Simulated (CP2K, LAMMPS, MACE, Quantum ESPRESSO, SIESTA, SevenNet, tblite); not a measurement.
# Pressure against volume in a static frame of Li+ BF4- in gamma-butyrolactone and acetonitrile and diethyl carbonate from 360 K (102 atoms), QE, PBE+D3(BJ)

Density of this cell: 1.06 g/cm³. The cell holds 102 atoms: 30 C, 12 O, 50 H, 4 N, 1 B, 4 F and 1 Li. Cell: a = 10.567 Å, b = 10.567 Å, c = 10.567 Å, α = 90.0°, β = 90.0°, γ = 90.0°. 3 gamma-butyrolactone, 4 acetonitrile, 2 diethyl carbonate, 1 Li+, 1 BF4- placed at random, at 1.06 g/cm³; overlaps pushed apart, then 10 ps at 550 K with stiff harmonic cages for PF6 and BF4 with UFF radii; Joung-Cheatham ions (J. Phys. Chem. B 112, 9020 (2008)); MMFF94 bonds, angles, torsions, charges and radii (Halgren, J. Comput. Chem. 17, 490 (1996)) in harmonic and 12-6 forms; charges of ions scaled by 0.8. Snapshot after 30 ps at 360 K and fixed volume. Then the atoms were relaxed with MACE MP-0b3 medium in the fixed cell.

Calculated with Quantum ESPRESSO 7.5: PBE+D3(BJ); plane waves, 90/360 Ry; k-points Γ. The unchanged cell has V0 = 11.568 Å³ an atom and P0 = -0.824 GPa. It is scaled evenly, and MACE MP-0b3 medium relaxes the atoms at each volume before the single point.

```
volume (Å³/atom)  pressure (GPa)
          10.874         -0.5477
          11.221         -0.7107
          11.915               ?
          12.262          -1.043
```

Task: Fit a second-order expansion in ln V to the rows given and interpolate to the withheld row.

**Working.**

To second order in u = ln(V/V0), P = P0 − B u + ½ B B′ u², with B the bulk modulus at V0 and B′ its pressure derivative. So v = (P − P0)/u is a line in u, with intercept −B and slope ½ B B′.

| u | v (GPa) |
| --- | --- |
| -0.0618754 | -4.46543 |
| -0.0304592 | -3.71973 |
| 0.0582689 | -3.75329 |

With n = 3: mean u = -0.0113552, mean v = -3.97948, Σ(u − ū)² = 0.0077648, Σ(u − ū)(v − v̄) = 0.035336. Slope b = 0.035336 / 0.0077648 = 4.5508; intercept a = v̄ − b ū = -3.9278.

So B = 3.93 GPa and B′ = 2b/B = 2.3. At the withheld volume u = 0.02956, v = a + b u = -3.793 GPa, and P = P0 + u v.

Prediction at 11.915: -0.9361 GPa. The run gave -0.9537 GPa, so the fit is high by 0.018 GPa (1.8 % of the value).

B′ = 2.3 rests on three points, and the miss at the fourth puts it in doubt. Among the rows given, the largest miss of the fit is at 10.874, by 0.016 GPa (3.2 % of the range of the table).

Limits: Static cells at zero temperature, with the cell shape held. The atoms follow MACE MP-0b3 medium, not this level's own minimum.

Measured cost of this study's runs, whether or not they are used above (LiBH50C30N4O12F4, 102 atoms), on shared hosts:

| program | run | level | k-mesh | hardware | runs | wall time |
| --- | --- | --- | --- | --- | --- | --- |
| Quantum ESPRESSO's pw.x | SCF | PBE+D3(BJ) | 1×1×1 | 4 MPI ranks of Arm Neoverse V2 | 5 | 76 to 90 s each |

[Logs are printed without paths, hosts, clocks, repeated set-up lines and the standing remarks that a program may print on its own settings, such as how far it seeks lower states.]

[Hosts, paths, dates, database ids (printed as entryN), source tags and the programs' standing remarks are cut or masked in the printed files.]

[The MMFF94 radii named for the starting cell were scaled by 0.96; in molecules described by MMFF94, hydrogen bound to N, O or S took a small fixed 12-6 site in their place.]
